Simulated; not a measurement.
# GeS (Pnma): a many-body input that goes wrong, and its mend

A first try at the G0W0 gap of GeS (Pnma), what the program said, and an input that works.

Program: an electronic-structure code. Level of theory: G0W0 on PBE, plane waves, PAW. Results are calculated unless marked as measured.

### 1. The structure

Symmetry: Pnma, No. 62, orthorhombic system. Conventional cell: a = 10.481 Å, b = 3.646 Å, c = 4.299 Å, α = 90.00°, β = 90.00°, γ = 90.00°. Ge has 3 S at 2.44 to 2.45 Å nearest. S has 3 Ge at 2.44 to 2.45 Å nearest. Farther neighbours and most contacts between anions are not listed.

As a file:

```cif
data_structure
_symmetry_space_group_name_H-M 'Pnma'
_symmetry_Int_Tables_number 62
_cell_length_a 10.4810
_cell_length_b 3.6460
_cell_length_c 4.2990
_cell_angle_alpha 90.000
_cell_angle_beta 90.000
_cell_angle_gamma 90.000
_cell_volume 164.28
loop_
_atom_site_label
_atom_site_type_symbol
_atom_site_symmetry_multiplicity
_atom_site_Wyckoff_symbol
_atom_site_fract_x
_atom_site_fract_y
_atom_site_fract_z
_atom_site_occupancy
Ge1 Ge 4 c 0.12210 0.25000 0.12770 1
S1 S 4 c 0.84950 0.25000 0.50230 1
```

The cell and positions come from the Crystallography Open Database and are kept as given unless a step says otherwise. The default PAW set here is soft_2. Its files were made with PBE.

### 2. First try

File input.yaml:

```yaml
crystal:
  lattice:
    - [10.481, 0.0, 0.0]
    - [0.0, 3.646, 0.0]
    - [0.0, 0.0, 4.299]
  atoms:
    - { symbol: Ge, position: [0.1221, 0.25, 0.1277] }
    - { symbol: Ge, position: [0.3779, 0.75, 0.6277] }
    - { symbol: Ge, position: [0.6221, 0.25, 0.3723] }
    - { symbol: Ge, position: [0.8779, 0.75, 0.8723] }
    - { symbol: S, position: [0.8495, 0.25, 0.5023] }
    - { symbol: S, position: [0.6505, 0.75, 0.0023] }
    - { symbol: S, position: [0.3495, 0.25, 0.9977] }
    - { symbol: S, position: [0.1505, 0.75, 0.4977] }
kpoints:
  mp_grid: { grid: [2, 4, 4] }
hamiltonian:
  xc: pbe
scf:
  occupations: { method: fixed }
gw:
  n_empty_bands: 266
  ecut_chi: 10
  qp_bands: [v2, c2]
  qp_kpoints: band_edges
  screening: { model: contour_deformation }
```

On the command line:

```bash
> dft run input.yaml --threads 3 --pin off --max-ram 92160MiB --backend cuda --events-out ev --progress --plain --runs-dir out --devices 1 --max-vram 13GiB
```

Numbers of over 12 decimals in the logs are rounded to 6 here.

What it wrote:

```text
GPUs: using 1 of 1 available (devices: 1).
Engine: dft, x86_64-unknown-linux-gnu
Pseudopotentials: kind: paw
Pseudopotential: Ge, paw, valence charge 14, recommended cutoff 420 eV (normal), Ge.paw
Pseudopotential: S, paw, valence charge 6, recommended cutoff 420 eV (normal), S.paw
Functional definition: PBE
  parameter kappa = 0.804
  parameter beta = 0.066725
  exchange = pbe_x(kappa = kappa, mu = beta*pi^2/3)
  correlation = pbe_c(beta = beta)
device memory: the entry about to start is reckoned to put 2.4 GiB on a device that reports 43.3 GiB free (of which the cap on the GPU budget leaves the run 13.0 GiB)
GPU FFT provider: cuFFT
GPU libraries: cuBLAS 13.8.2, cuFFT 12.4.0, cuSOLVER 12.3.4
Crystal: 8 atoms, lattice volume = 164.281 Å³
Basis set: ecut = 420 eV, 3225 PW (Γ)
Bands: 48, of which v1, the nominal top of the filled ones, is band 40 counted from 1 (39 counted from 0)
Symmetry: 8 space group operations
Space group: Pnma (ITA 62), of the structure as read, at distance tolerance 5.5e-5 Å
k-points: 18 of 32
Non-local potential: Ge, projectors of the file, l = 0: 2, l = 1: 2, l = 2: 3, l = 3: 1
Non-local potential: S, projectors of the file, l = 0: 2, l = 1: 2, l = 2: 2
PAW form: soft (Blöchl's): semilocal exchange-correlation on the pseudo side does not see the compensation charge
PAW one-centre angular grid: Ge, 590 points (default); XC on 64 Gauss nodes
PAW one-centre angular grid: S, 110 points (default); XC on 64 Gauss nodes
Initial density: superposition of atomic densities (neutral atoms: chi_scale 0, normalization atom), corrected by the library's trained network
Initial wavefunctions: pseudopotential atomic-orbital guess
GPU buffer pool allocated for 54000 grid points (all kernels)
GPU transforms: local potential and band sums: pruned to the plane-wave sphere, on 72×25×30
Functional: x = pbe(κ = 0.804, μ = 0.219515), c = pbe(β = 0.066725)
SCF iter   1: F=—  HF=-20790.263277 eV  |F-HF|=—  |Δ(HF+E_count)|=         —  Δρ=1.66e-3  dr2=7.45e-3  ethr=1.77e-3  ⟨swp⟩=4.9  Hψ=2842  notcnv=0  defer=91
preconditioner: auto → Resta (q_TF=auto, 2.420 Å⁻¹)  ε∞=3.0  [insulator: Δε(μ)=1.106 eV  Ē_g=18.227 eV  n_scr=44 (ndim 8)  ℏωp=25.9 eV  f_vac=0.000  ε∞_Penn≈3.0]
SCF iter   2: F=—  HF=-20790.260384 eV  |F-HF|=—  |Δ(HF+E_count)|=   2.89e-3  Δρ=7.18e-4  dr2=7.38e-4  ethr=9.31e-6  ⟨swp⟩=2.3  Hψ=1306  notcnv=0  defer=103
SCF iter   3: F=—  HF=-20790.260783 eV  |F-HF|=—  |Δ(HF+E_count)|=   3.99e-4  Δρ=2.79e-4  dr2=8.75e-5  ethr=9.22e-7  ⟨swp⟩=2.0  Hψ=1138  notcnv=0  defer=102
SCF iter   4: F=—  HF=-20790.260886 eV  |F-HF|=—  |Δ(HF+E_count)|=   1.03e-4  Δρ=7.21e-5  dr2=6.84e-6  ethr=1.09e-7  ⟨swp⟩=2.0  Hψ=1528  notcnv=0  defer=63
SCF iter   5: F=—  HF=-20790.260887 eV  |F-HF|=—  |Δ(HF+E_count)|=   1.17e-6  Δρ=2.15e-5  dr2=6.51e-7  ethr=8.55e-9  ⟨swp⟩=2.0  Hψ=1528  notcnv=0  defer=65
SCF iter   6: F=-20790.260888 eV  HF=-20790.260888 eV  |F-HF|=8.83e-8  |Δ(HF+E_count)|=   5.79e-7  Δρ=7.03e-6  dr2=5.69e-8  ethr=1.25e-10  ⟨swp⟩=8.8  Hψ=2925  notcnv=0
SCF 1 converged in 6 iterations: F = -20790.260888 eV  dr2 = 5.69e-8
[...]
device memory: the entry about to start is reckoned to put 2.9 GiB (of the 3.0 GiB reckoned in all, the device holds 0.1 GiB already) on a device that reports 45.0 GiB free (of which the cap on the GPU budget leaves the run 12.9 GiB)
NSCF: frozen V_eff on 18 k-points
[...]
device memory: the entry about to start is reckoned to put 4.5 GiB on a device that reports 44.4 GiB free (of which the cap on the GPU budget leaves the run 13.0 GiB)
NSCF: frozen V_eff on 18 k-points
G₀W₀ screening: q 1/18
[... further progress lines ...]
SCF converged after 6 iterations
Free energy (F): -20790.260888 eV
Harris-Foulkes:  -20790.260888 eV  (|F-HF|=8.83e-8)
Internal energy: -20790.260888 eV  (E = F + TS)
E sigma→0 (E₀):  -20790.260888 eV
Fermi energy:    7.566036 eV
--- Per-component energies (eV) ---
  E_band       = -599.351483
  E_kinetic    = 865.504823
  E_local      = -10258.136378  (includes V_loc(G=0)·N_el)
  E_nonlocal   = 1772.341975
  E_hartree    = 4431.875604
  E_xc         = -689.954077
  E_vxc        = -606.282673  (∫ρ·V_xc dr)
  E_paw        = -10461.817642  (= ΣΔE_a)
  E_vpaw       = -1236.530469  (= ΣTr[D̂ρ^β])
  E_aug_tail   = 0.001344  (compensation charges beyond the density's cutoff)
  E_ewald      = -6450.076537
  E_smearing   = -0.000000  (= −TS)
  E_closure    = 0.000000  (closes the sum)
  Σ components = -20790.260888   (vs F -20790.260888, Δ=0.00e0)
--- Band table (eV; the first three rows and the last of 18) ---
  k-point 0: bands = [... 36 lower, 5.9035, 6.7165, 6.7253, 7.5660, 8.6927, 10.1448, 10.3521, 10.6213, ... 4 higher]
  k-point 1: bands = [... 36 lower, 5.9501, 6.5244, 7.3105, 7.4823, 9.0925, 9.4677, 10.0258, 10.3660, ... 4 higher]
  k-point 2: bands = [... 36 lower, 6.6146, 6.6146, 7.3829, 7.3829, 9.3024, 9.3024, 10.1717, 10.1717, ... 4 higher]
  k-point 17: bands = [... 36 lower, 6.1299, 6.1299, 6.1299, 6.1299, 10.4090, 10.4090, 10.4090, 10.4090, ... 4 higher]
--- G₀W₀: contour deformation, 7 samples at zero and on the imaginary axis and 1 off it, 32 q-points, 266 empty bands' worth ---
  eigenvalues of the whole cell's RPA ε∞ on this k-mesh (on a slab, of 1 + 4πα/V) = 12.6763, 13.2172, 17.4298; static W/v taken at q = 0 is 0.071419
  bands read: the sum over 306 bands ends inside a degenerate multiplet in 3 slots, whose members it reads at an even weight; the widest, k=15: bands 305 to 308 (counted from 1) at 2/4 each
  gw.qp_kpoints: band_edges: 10 of 18 stored k-points solved, in 1 pass; an edge of the gap read off the rows below is read off those points alone
    valence top: of the k-points left out ik 10 came nearest to being solved in a further pass, in band 39 (counted from 1, as in the quasiparticle table): it holds the edge there only if its correction is more favourable than any solved in that band by at least 0.524 eV; those differ by 0.312 eV
    conduction bottom: of the k-points left out ik 7 came nearest to being solved in a further pass, in band 42 (counted from 1, as in the quasiparticle table): it holds the edge there only if its correction is more favourable than any solved in that band by at least 0.497 eV; those differ by 0.216 eV
    ik  band        ε_KS         Σx   Σc(E_QP)       V_xc       Z   E_QP_lin       E_QP  E_QP is
     0    39      6.7253   -16.7438     2.3805   -14.5697  0.7875     6.9310     6.9317  root
     0    40      7.5660   -17.0006     1.9459   -15.4705  0.7979     7.9799     7.9818  root
     0    41      8.6927    -8.5104    -2.9003   -12.1730  0.8071     9.4630     9.4550  root
     0    42     10.1448    -7.7734    -3.4290   -11.9632  0.7969    10.9165    10.9055  root
     1    39      7.3105   -16.8323     1.9041   -15.3388  0.7973     7.7191     7.7211  root
     1    40      7.4823   -17.0280     1.8780   -15.5942  0.7988     7.9243     7.9265  root
     1    41      9.0925    -8.4534    -3.0553   -12.3172  0.8046     9.9109     9.9009  root
     1    42      9.4677    -9.1418    -3.1509   -13.1848  0.8051    10.3732    10.3599  root
     2    39      7.3829   -16.3642     1.5125   -15.3674  0.8014     7.8959     7.8986  root
     2    40      7.3829   -16.3642     1.5125   -15.3674  0.8014     7.8959     7.8986  root
     2    41      9.3024    -9.5743    -2.9178   -13.3753  0.8050    10.1978    10.1855  root
     2    42      9.3024    -9.5743    -2.9178   -13.3753  0.8050    10.1978    10.1855  root
     3    39      6.9774   -16.2723     2.0605   -14.5368  0.7934     7.3011     7.3024  root
     3    40      7.2252   -16.7428     1.9245   -15.2478  0.7989     7.6526     7.6547  root
[...]
12    42      9.4328    -8.9026    -3.0791   -12.7979  0.8023    10.2598    10.2490  root
    15    39      6.0847   -15.8776     2.1936   -13.9329  0.7869     6.3325     6.3335  root
    15    40      6.0847   -15.8776     2.1936   -13.9329  0.7869     6.3325     6.3335  root
    15    41      9.4021    -9.1269    -3.0766   -13.0221  0.8036    10.2315    10.2206  root
    15    42      9.4021    -9.1269    -3.0766   -13.0221  0.8036    10.2315    10.2206  root
```

Wall time 26 s (1 × NVIDIA H100 80GB HBM3 (shared by 6 runs) with 3 threads of AMD EPYC 7R13 (Zen 3), shared host); peak memory 1.5 GiB.

Reading the cycles: dr2 is the Hartree energy of the density residual (eV), the measure of convergence; HF is the Harris–Foulkes estimate of the energy, which meets the free energy F at convergence.

**What went wrong?**

The run ended normally, though the input holds a fault or crude settings.

The fault: screening cutoff of 10 eV. Nearly all local fields and short-range correlation are left out.

It printed a gap of 1.47 eV, which is an artefact of the settings.

### 3. A better input

Now the one-shot GW correction: screening in the RPA, then the self-energy of the levels asked for.

Changes to input.yaml since step 2:

```diff
@@ -21,4 +21,4 @@
 gw:
-  n_empty_bands: 266
-  ecut_chi: 10
+  n_empty_bands: 490
+  ecut_chi: 120
   qp_bands: [v2, c2]
```

What it wrote:

```text
GPUs: using 1 of 1 available (devices: 1).
[...]
GPU FFT provider: cuFFT
GPU libraries: cuBLAS 13.8.2, cuFFT 12.4.0, cuSOLVER 12.3.4
Crystal: 8 atoms, lattice volume = 164.281 Å³
Basis set: ecut = 420 eV, 3225 PW (Γ)
Bands: 48, of which v1, the nominal top of the filled ones, is band 40 counted from 1 (39 counted from 0)
[... 1 set-up line as in the run before ...]
[...]
k-points: 18 of 32
[...]
GPU buffer pool allocated for 54000 grid points (all kernels)
[...]
SCF iter   1: F=—  HF=-20790.263277 eV  |F-HF|=—  |Δ(HF+E_count)|=         —  Δρ=1.66e-3  dr2=7.45e-3  ethr=1.77e-3  ⟨swp⟩=4.9  Hψ=2842  notcnv=0  defer=91
[...]
SCF iter   6: F=-20790.260888 eV  HF=-20790.260888 eV  |F-HF|=8.83e-8  |Δ(HF+E_count)|=   5.79e-7  Δρ=7.03e-6  dr2=5.69e-8  ethr=1.25e-10  ⟨swp⟩=8.8  Hψ=2925  notcnv=0
SCF 1 converged in 6 iterations: F = -20790.260888 eV  dr2 = 5.69e-8
[...]
0    39      6.7253   -16.7438     1.7411   -14.5697  0.7386     6.2885     6.2923  root
     0    40      7.5660   -17.0006     1.1886   -15.4705  0.7481     7.2229     7.2246  root
     0    41      8.6927    -8.5104    -3.6021   -12.1730  0.7743     8.7533     8.7532  root
     0    42     10.1448    -7.7734    -4.1203   -11.9632  0.7654    10.2144    10.2143  root
     1    39      7.3105   -16.8323     1.1547   -15.3388  0.7485     6.9700     6.9717  root
     1    40      7.4823   -17.0280     1.0977   -15.5942  0.7490     7.1446     7.1462  root
     1    41      9.0925    -8.4534    -3.7648   -12.3172  0.7716     9.1916     9.1914  root
     1    42      9.4677    -9.1418    -3.9197   -13.1848  0.7719     9.5912     9.5909  root
[...]
15    39      6.0847   -15.8776     1.4853   -13.9329  0.7421     5.6209     5.6253  root
    15    40      6.0847   -15.8776     1.4853   -13.9329  0.7421     5.6209     5.6253  root
    15    41      9.4021    -9.1269    -3.7927   -13.0221  0.7683     9.5047     9.5045  root
    15    42      9.4021    -9.1269    -3.7927   -13.0221  0.7683     9.5047     9.5045  root
[key lines of the parts left out:]
SCF converged after 6 iterations
Free energy (F): -20790.260888 eV
Fermi energy:    7.566036 eV
```

Wall time 45 s (1 × NVIDIA H100 80GB HBM3 (shared by 6 runs) with 3 threads); peak memory 2.3 GiB; 75 s of CPU time.

This step gave:

```
bands summed                                 : 530
RPA ε∞ on this mesh (eigenvalues)            : 11.06, 11.59, 16.03
plane waves in the screening matrix          : 487
q-points in the mesh                         : 32
G0W0 gap on the mesh                         : 1.529 eV
k of the valence top                         : 0, 0, 0
k of the conduction bottom                   : 0, 0, 0
starting gap on the mesh                     : 1.127 eV
Z at the valence top                         : 0.7481
Z at the conduction bottom                   : 0.7743
least direct G0W0 gap on the computed points : 1.529 eV
```

The gap on the mesh goes from 1.13 eV to 1.53 eV, a correction of +0.40 eV. Between the two edge states, bare exchange in place of the xc potential would open the gap by 5.19 eV, and correlation takes back 4.79 eV.

### 4. What came out

- first try: converged after 26 s
- better run: G0W0 gap on the mesh 1.53 eV (2×4×4 mesh, 490 empty bands, screening to 120 eV)

In words: The second run differs in: empty bands and screening cutoff (eV). Bands and cutoff are finite, so the gap is not at the basis limit. The miss can reach some tenths of an eV and take either sign; the mesh is an error of its own. The 2×4×4 mesh is coarse for this cell (its supercell is 15 Å along the shortest edge). The RPA ε∞ on it, from the PBE start, is 11.06, 11.59 and 16.03; such meshes misread the long-range screening, most where the gap is narrow. The many-body steps are scalar-relativistic: spin-orbit coupling is not in them.

[Paths, hosts, dates, memory and timing lines, banners, echoed tables and standing remarks are left out of the program output.]

[Logs are printed without paths, hosts, clocks, repeated set-up lines and the standing remarks that a program may print on its own settings, such as how far it seeks lower states.]

[Runs of the session that timed out or met a known fault of the program may be left out.]

[Cells called generated may have been cut or substituted from an entry of the Crystallography Open Database or the Materials Project.]

[Hosts, paths, dates, database ids (printed as entryN), source tags and the programs' standing remarks are cut or masked in the printed files.]
